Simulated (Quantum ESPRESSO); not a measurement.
# Near-edge structure at the Be K edge of Be (Beryllium, P6_3/mmc)

What does one-electron theory with a core hole give for the Be K edge of Be (Beryllium, P6_3/mmc)?

Calculated with Quantum ESPRESSO 7.5; X-ray absorption near-edge structure, plane-wave PAW LDA, one-electron final states by a Lanczos continued fraction.

## 1. Set-up

It takes space group P6_3/mmc (No. 194, hexagonal). Conventional cell: a = 2.285 Å, b = 2.285 Å, c = 3.584 Å, α = 90.00°, β = 90.00°, γ = 120.00°. Nearest to Be lie 12 Be at 2.23 to 2.29 Å.

## 2. Ground state of the crystal

The ground state comes first: it tells whether the system has a gap, which decides how the excited electron is treated.

The PAW data sets are made with ld1.x, with reconstruction data.

scf.in

```
&control
   calculation='scf', prefix='x', pseudo_dir='../pp', outdir='tmp', tprnfor=.true.
/
&system
   ibrav=0, nat=2, ntyp=2, nbnd=6
   ecutwfc=40, ecutrho=220
   occupations='smearing', smearing='mv', degauss=0.015
/
&electrons
   conv_thr=2.0e-08, electron_maxstep=120
   mixing_beta=0.5
/
ATOMIC_SPECIES
Be3 1.0 Be.lda-n-kjpaw.UPF
Be 1.0 Be.lda-n-kjpaw.UPF
CELL_PARAMETERS angstrom
  2.28530000 0.00000000 0.00000000
  -1.14265000 1.97912786 0.00000000
  0.00000000 0.00000000 3.58420000
ATOMIC_POSITIONS crystal
Be3  0.66666667 0.33333333 0.75000000
Be   0.33333333 0.66666667 0.25000000
K_POINTS automatic
13 13 8 0 0 0
```

The run is started by

```
$ OMP_NUM_THREADS=1 mpirun --oversubscribe --bind-to none -np 4 pw.x -nk 4 -in scf.in > scf.out
```

What it wrote:

```text
     [... banner and references ...]
using ibrav=0 with symmetry is DISCOURAGED, use correct ibrav instead

     G-vector sticks info
     --------------------

     Using Slab Decomposition

     bravais-lattice index     =            0
     lattice parameter (alat)  =       4.3186  a.u.
     unit-cell volume          =     109.3971 (a.u.)^3
     number of atoms/cell      =            2
     number of atomic types    =            2
     number of electrons       =         4.00
     number of Kohn-Sham states=            6
     kinetic-energy cutoff     =      40.0000  Ry
     charge density cutoff     =     220.0000  Ry
     scf convergence threshold =      2.0E-08
     mixing beta               =       0.5000
     number of iterations used =            8  plain     mixing
     Exchange-correlation= SLA  PZ   NOGX NOGC
                           (   1   1   0   0   0   0   0)

     celldm(1)=   4.318591  celldm(2)=   0.000000  celldm(3)=   0.000000
     celldm(4)=   0.000000  celldm(5)=   0.000000  celldm(6)=   0.000000

     crystal axes: (cart. coord. in units of alat)
               a(1) = (   1.000000   0.000000   0.000000 )
               a(2) = (  -0.500000   0.866025   0.000000 )
               a(3) = (   0.000000   0.000000   1.568372 )

     reciprocal axes: (cart. coord. in units 2 pi/alat)
               b(1) = (  1.000000  0.577350 -0.000000 )
               b(2) = (  0.000000  1.154701  0.000000 )
               b(3) = (  0.000000 -0.000000  0.637604 )

     PseudoPot. #1 for Be:     Pseudo is Projector augmented-wave + core cor, Zval =  2.0

     PseudoPot. #2 for Be:     Pseudo is Projector augmented-wave + core cor, Zval =  2.0

     atomic species   valence    mass     pseudopotential
     Be3               2.00     1.00000     Be( 1.00)
     Be                2.00     1.00000     Be( 1.00)

     12 Sym. Ops. (no inversion) found ( 6 have fractional translation)

   Cartesian axes

     site n.     atom                  positions (alat units)
         1        Be3    tau(   1) = (   0.5000000   0.2886751   1.1762788  )
         2        Be     tau(   2) = (  -0.0000000   0.5773503   0.3920929  )

     number of k points=   105  Marzari-Vanderbilt smearing, width (Ry)=  0.0150

     Number of k-points >= 100: set verbosity='high' to print them.

     Dense  grid:     6013 G-vectors     FFT dimensions: (  24,  24,  32)

     Smooth grid:     3741 G-vectors     FFT dimensions: (  18,  18,  30)

     Initial potential from superposition of free atoms

     starting charge       3.9997, renormalised to       4.0000
     Starting wfcs are    8 randomized atomic wfcs
     Checking if some PAW data can be deallocated...

     per-process dynamical memory:    11.3 Mb

     Self-consistent Calculation

     iteration #  1     ecut=    40.00 Ry     beta= 0.50
     Davidson diagonalization with overlap
     ethr =  1.00E-02,  avg # of iterations =  4.0

     Threshold (ethr) on eigenvalues was too large:
     Diagonalizing with lowered threshold

     Davidson diagonalization with overlap
     c_bands:  1 eigenvalues not converged
     ethr =  3.73E-05,  avg # of iterations =  7.6

     total energy              =     -12.89691802 Ry
     estimated scf accuracy    <       0.00208699 Ry

     iteration #  2     ecut=    40.00 Ry     beta= 0.50
     Davidson diagonalization with overlap
     ethr =  5.22E-05,  avg # of iterations =  1.0

     total energy              =     -12.89760475 Ry
     estimated scf accuracy    <       0.00048077 Ry

     iteration #  3     ecut=    40.00 Ry     beta= 0.50
     Davidson diagonalization with overlap
     ethr =  1.20E-05,  avg # of iterations =  1.8

     total energy              =     -12.89762235 Ry
     estimated scf accuracy    <       0.00000034 Ry

     iteration #  4     ecut=    40.00 Ry     beta= 0.50
     Davidson diagonalization with overlap
     ethr =  8.54E-09,  avg # of iterations =  6.1

     total energy              =     -12.89763229 Ry
     estimated scf accuracy    <       0.00000026 Ry

     iteration #  5     ecut=    40.00 Ry     beta= 0.50
     Davidson diagonalization with overlap
     ethr =  6.43E-09,  avg # of iterations =  1.2

     total energy              =     -12.89763233 Ry
     estimated scf accuracy    <       0.00000003 Ry

     iteration #  6     ecut=    40.00 Ry     beta= 0.50
     Davidson diagonalization with overlap
     ethr =  6.76E-10,  avg # of iterations =  1.3

     total energy              =     -12.89763232 Ry
     estimated scf accuracy    <       0.00000003 Ry

     iteration #  7     ecut=    40.00 Ry     beta= 0.50
     Davidson diagonalization with overlap
     ethr =  6.76E-10,  avg # of iterations =  1.0

     End of self-consistent calculation

     Number of k-points >= 100: set verbosity='high' to print the bands.

     the Fermi energy is     7.4603 ev

!    total energy              =     -12.89763232 Ry
     total all-electron energy =       -58.417623 Ry
     estimated scf accuracy    <          3.5E-09 Ry
     smearing contrib. (-TS)   =       0.00018388 Ry
     internal energy E=F+TS    =     -12.89781620 Ry

     The total energy is F=E-TS. E is the sum of the following terms:
     one-electron contribution =       4.09941377 Ry
     hartree contribution      =       0.00419412 Ry
     xc contribution           =      -3.27319470 Ry
     ewald contribution        =      -6.08533509 Ry
     one-center paw contrib.   =      -7.64289430 Ry

     convergence has been achieved in   7 iterations

     Forces acting on atoms (cartesian axes, Ry/au):

     atom    1 type  1   force =    -0.00000000   -0.00000000    0.00000000
     atom    2 type  2   force =     0.00000000    0.00000000    0.00000000

     Total force =     0.000000     Total SCF correction =     0.000000

     XML data file, charge density, pseudopotentials, collected wavefunctions

=------------------------------------------------------------------------------=
   JOB DONE.
=------------------------------------------------------------------------------=
```

Wall time 2.6 s (4 MPI ranks of Intel Xeon Platinum 8488C (Sapphire Rapids), shared host); peak memory 0.05 GiB; 9.5 s of CPU time.

Absorbing atoms carry a label of their own (element plus a letter or digit), as the spectrum program needs them as separate species.

The mesh shows no gap, so the system is treated as a metal and the core electron is put at the Fermi level (neutral cell).

## 3. Spectrum without a core hole, Be atom 1

Without a hole the spectrum is the empty density of states of the right symmetry on the absorber, weighted by matrix elements. It needs only the small cell and serves as the baseline.

The absorber has 6 Be at 2.23 Å and 6 Be at 2.29 Å (anticuboctahedral, as in hcp, site symmetry -6m2).

xspectra.in

```
&input_xspectra
   calculation='xanes_dipole', edge='K'
   prefix='x', outdir='tmp', xiabs=1, xe0=7.4603
   xonly_plot=.false., x_save_file='xanes.sav'
   xniter=3000, xcheck_conv=20, xerror=0.005
   xcoordcrys=.false., xepsilon(1)=1, xepsilon(2)=0, xepsilon(3)=0
/
&plot
   xnepoint=413, xemin=-10, xemax=45, terminator=.true., cut_occ_states=.true.
   xgamma=0.4
/
&pseudos
   filecore='../Be.wfc'
/
&cut_occ
   cut_desmooth=0.1, cut_stepl=0.05, cut_stepu=0.05, cut_ierror=1e-5
/
15 15 8 0 0 0
```

The run is started by

```
$ OMP_NUM_THREADS=1 mpirun --oversubscribe --bind-to none -np 4 xspectra.x -nk 4 -in xspectra.in > xspectra.out
```

What it wrote:

```text
     [... banner and references ...]
Reading input_file

     calculation: xanes_dipole

     xepsilon  [cartesian coordinates]:   1.000000   0.000000   0.000000

     xonly_plot: FALSE
        => complete calculation: Lanczos + spectrum plot

     filecore (core-wavefunction file): ../Be.wfc

     main plot parameters:
        cut_occ_states: TRUE
        gamma_mode:  constant
        -> using xgamma [eV]:  0.40
        xemin [eV]: -10.00
        xemax [eV]:  45.00
        xnepoint:  413
        xe0 [eV]:   7.460300 (energy zero read in input file)

[...]
Results of STEP 1 successfully written in x_save_file
     x_save_file name:
     ->  xanes.sav
     x_save_file version:  2

     ... End STEP 1 ...

     ... Begin STEP 2 ...

     The spectrum is calculated using the following parameters:
        xe0 [eV]:    7.4603
        the occupied states are elimintate from the spectrum
        xemin [eV]: -10.00
        xemax [eV]:  45.00
        xnepoint:  413
        constant broadening parameter [eV]:    0.400
        Core level energy [eV]:  -111.5
         (from electron binding energy of neutral atoms in X-ray data booklet)

     Cross-section successfully written in xanes.dat

     ... End STEP 2 ...

                                END JOB XSpectra
```

It took 28 s on 4 MPI ranks; peak memory 0.15 GiB; 1.9 min of CPU time.

The Be K spectrum, Be atom 1, no core hole (energy from the energy zero of the input (xe0, at the border of filled and empty states); intensity scaled to a mean of 1 over the first 20 eV; the points at xe0, where the cut of filled states can leave a spike, are interpolated; polarised curves are means over the symmetry-equivalent atoms):

| E (eV) | isotropic | ε ⊥ c | ε ∥ c |
| --- | --- | --- | --- |
| -2.0 | 0.03 | 0.03 | 0.03 |
| -1.4 | 0.04 | 0.04 | 0.04 |
| -0.8 | 0.05 | 0.05 | 0.05 |
| -0.2 | 0.10 | 0.11 | 0.10 |
| 0.4 | 0.20 | 0.20 | 0.18 |
| 1.0 | 0.28 | 0.30 | 0.23 |
| 1.6 | 0.41 | 0.40 | 0.44 |
| 2.2 | 0.55 | 0.48 | 0.69 |
| 2.8 | 0.58 | 0.54 | 0.65 |
| 3.4 | 0.50 | 0.47 | 0.56 |
| 4.0 | 0.47 | 0.46 | 0.48 |
| 4.6 | 0.51 | 0.51 | 0.51 |
| 5.2 | 0.63 | 0.62 | 0.64 |
| 5.8 | 0.60 | 0.63 | 0.55 |
| 6.4 | 0.66 | 0.69 | 0.62 |
| 7.0 | 0.84 | 0.92 | 0.68 |
| 7.6 | 0.82 | 0.82 | 0.81 |
| 8.2 | 0.84 | 0.88 | 0.76 |
| 8.8 | 0.87 | 0.92 | 0.77 |
| 9.4 | 0.95 | 1.03 | 0.80 |
| 10.0 | 1.02 | 1.13 | 0.78 |
| 10.6 | 1.05 | 1.08 | 0.98 |
| 11.2 | 1.07 | 1.19 | 0.83 |
| 11.8 | 1.01 | 1.13 | 0.77 |
| 12.4 | 0.97 | 1.06 | 0.78 |
| 13.0 | 1.10 | 1.17 | 0.96 |
| 13.6 | 1.59 | 1.63 | 1.51 |
| 14.2 | 1.80 | 1.73 | 1.95 |
| 14.8 | 2.23 | 2.06 | 2.58 |
| 15.4 | 2.55 | 2.15 | 3.34 |
| 16.0 | 2.38 | 2.16 | 2.81 |
| 16.6 | 1.83 | 1.83 | 1.81 |
| 17.2 | 1.57 | 1.57 | 1.58 |
| 17.8 | 1.27 | 1.39 | 1.02 |
| 18.4 | 0.99 | 1.06 | 0.86 |
| 19.0 | 0.65 | 0.57 | 0.83 |
| 19.6 | 0.49 | 0.40 | 0.67 |
| 20.2 | 0.47 | 0.41 | 0.60 |
| 20.8 | 0.47 | 0.39 | 0.63 |
| 21.4 | 0.54 | 0.46 | 0.71 |
| 22.0 | 0.74 | 0.72 | 0.79 |
| 22.6 | 0.85 | 0.82 | 0.91 |
| 23.2 | 0.82 | 0.86 | 0.75 |
| 23.8 | 0.67 | 0.69 | 0.64 |
| 24.4 | 0.66 | 0.75 | 0.48 |
| 25.0 | 0.65 | 0.78 | 0.39 |
| 25.6 | 0.48 | 0.54 | 0.37 |
| 26.2 | 0.44 | 0.50 | 0.32 |
| 26.8 | 0.49 | 0.58 | 0.33 |
| 27.4 | 0.59 | 0.67 | 0.41 |
| 28.0 | 0.74 | 0.81 | 0.59 |
| 28.6 | 0.75 | 0.75 | 0.76 |
| 29.2 | 0.71 | 0.67 | 0.80 |
| 29.8 | 0.61 | 0.54 | 0.77 |
| 30.4 | 0.71 | 0.65 | 0.83 |
| 31.0 | 0.74 | 0.72 | 0.79 |
| 31.6 | 0.67 | 0.67 | 0.67 |

Main maxima below 24 eV (height): 2.5 eV (0.59), 7.0 eV (0.85), 11.0 eV (1.11), 15.6 eV (2.66) and 22.7 eV (0.86). A K edge sees empty p states on the absorber.

## 4. Another broadening

The final state's lifetime shortens with energy, so measured features broaden above the edge; the saved Lanczos coefficients are redrawn with a width that grows.

xspectra_plot.in

```
&input_xspectra
   calculation='xanes_dipole', edge='K'
   prefix='x', outdir='tmp', xiabs=1, xe0=7.4603
   xonly_plot=.true., x_save_file='xanes.sav'
   xniter=3000, xcheck_conv=20, xerror=0.005
   xcoordcrys=.false., xepsilon(1)=1, xepsilon(2)=0, xepsilon(3)=0
/
&plot
   xnepoint=413, xemin=-10, xemax=45, terminator=.true., cut_occ_states=.true.
   gamma_mode='variable', gamma_energy(1)=4, gamma_energy(2)=25, gamma_value(1)=0.3, gamma_value(2)=2.5
/
&pseudos
   filecore='../Be.wfc'
/
&cut_occ
   cut_desmooth=0.1, cut_stepl=0.05, cut_stepu=0.05, cut_ierror=1e-5
/
15 15 8 0 0 0
```

The run is started by

```
$ OMP_NUM_THREADS=1 xspectra.x -in xspectra_plot.in > xspectra_plot.out
```

What it wrote:

```text
     [... banner and references ...]
Reading input_file
     -------------------------------------------------------------------------

     calculation: xanes_dipole

     xonly_plot: TRUE
        => only the spectrum plot

     main plot parameters:
        cut_occ_states: TRUE
        gamma_mode:  variable
        -> first, constant up to point ( 4.00, 0.30) [eV]
        -> then, linear up to point (25.00, 2.50) [eV]
        -> finally, constant up to xemax
        xemin [eV]: -10.00
        xemax [eV]:  45.00
        xnepoint:  413
[...]
xemin [eV]: -10.00
        xemax [eV]:  45.00
        xnepoint:  413
        energy-dependent broadening parameter:
         -> first, constant up to point ( 4.00, 0.30) [eV]
         -> then, linear up to point (25.00, 2.50) [eV]
         -> finally, constant up to xemax
        Core level energy [eV]:  -111.5
         (from electron binding energy of neutral atoms in X-ray data booklet)

     Cross-section successfully written in xanes.dat

     -------------------------------------------------------------------------
                                END JOB XSpectra
     -------------------------------------------------------------------------
[key lines of the parts left out:]
Fermi level [eV]:   7.7074
```

The job ended after 24 s (1 MPI rank; peak memory 0.17 GiB).

With a Lorentzian half width 0.3 eV up to 4 eV, rising linearly to 2.5 eV at 25 eV, the maxima are 2.5 eV (0.67) and 15.4 eV (1.87).

## 5. Supercell without a hole, the energy reference

The photon energy needs a difference of total energies, so the cell and mesh of the coming hole run are first run without a hole.

scf.in

```
&control
   calculation='scf', prefix='x', pseudo_dir='../pp', outdir='tmp', tprnfor=.true.
/
&system
   ibrav=0, nat=16, ntyp=1, nbnd=20
   ecutwfc=40, ecutrho=220
   occupations='smearing', smearing='mv', degauss=0.015
/
&electrons
   conv_thr=1.6e-07, electron_maxstep=120
   mixing_beta=0.5
/
ATOMIC_SPECIES
Be 1.0 Be.lda-n-kjpaw.UPF
CELL_PARAMETERS angstrom
  0.00000000 -3.95825571 -3.58420000
  0.00000000 3.95825571 -3.58420000
  4.57060000 0.00000000 3.58420000
ATOMIC_POSITIONS crystal
Be   0.66666667 0.83333333 0.25000000
Be   0.16666667 0.33333333 0.25000000
Be   0.91666667 0.08333333 0.75000000
Be   0.54166667 0.20833333 0.50000000
Be   0.29166667 0.95833333 0.00000000
Be   0.41666667 0.58333333 0.75000000
Be   0.04166667 0.70833333 0.50000000
Be   0.79166667 0.45833333 0.00000000
Be   0.70833333 0.04166667 0.00000000
Be   0.20833333 0.54166667 0.00000000
Be   0.95833333 0.29166667 0.50000000
Be   0.58333333 0.41666667 0.25000000
Be   0.33333333 0.16666667 0.75000000
Be   0.45833333 0.79166667 0.50000000
Be   0.08333333 0.91666667 0.25000000
Be   0.83333333 0.66666667 0.75000000
K_POINTS automatic
6 6 6 0 0 0
```

The run is started by

```
$ OMP_NUM_THREADS=1 mpirun --oversubscribe --bind-to none -np 4 pw.x -nk 4 -in scf.in > scf.out
```

What it wrote:

```text
     [... banner and references ...]
[banner, memory and clock lines left out]
Found identity + (  0.5000 -0.5000  0.0000) symmetry
     This is a supercell, fractional translations are disabled
     using ibrav=0 with symmetry is DISCOURAGED, use correct ibrav instead

     G-vector sticks info

     bravais-lattice index     =            0
     lattice parameter (alat)  =      10.0909  a.u.
     unit-cell volume          =     875.1770 (a.u.)^3
[...]
atom    1 type  1   force =    -0.00000106    0.00033026    0.00001211
     atom    2 type  1   force =    -0.00000553    0.00034349    0.00000152
     atom    3 type  1   force =     0.00000553    0.00034349    0.00000152
[...]
atom   15 type  1   force =    -0.00000553   -0.00034349   -0.00000152
     atom   16 type  1   force =     0.00000553   -0.00034349   -0.00000152

     Total force =     0.001313     Total SCF correction =     0.000056

     XML data file, charge density, pseudopotentials, collected wavefunctions
[key lines of the parts left out:]
!    total energy              =    -103.18246684 Ry
the Fermi energy is     7.6750 ev
convergence has been achieved in  10 iterations
```

Elapsed: 32 s, on 4 MPI ranks; peak memory 0.11 GiB.

Reference energy: -6358.517 eV with the cores included.

[end of part 1 of 4]

[Banner, clock and machine lines of the logs are left out without a mark of their own.]

[Logs are printed without paths, hosts, clocks, repeated set-up lines and the standing remarks that a program may print on its own settings, such as how far it seeks lower states.]

[Hosts, paths, dates, database ids (printed as entryN), source tags and the programs' standing remarks are cut or masked in the printed files.]

[Lists of maxima count a maximum above −3 eV only where it reaches 4 % of the highest in the window and stands out from its surroundings by 2 % of it (1.5 % where it reaches 55 %); shoulders and weaker maxima are passed over, and of the rest the first, up to two pre-edge ones and the few strongest are named.]
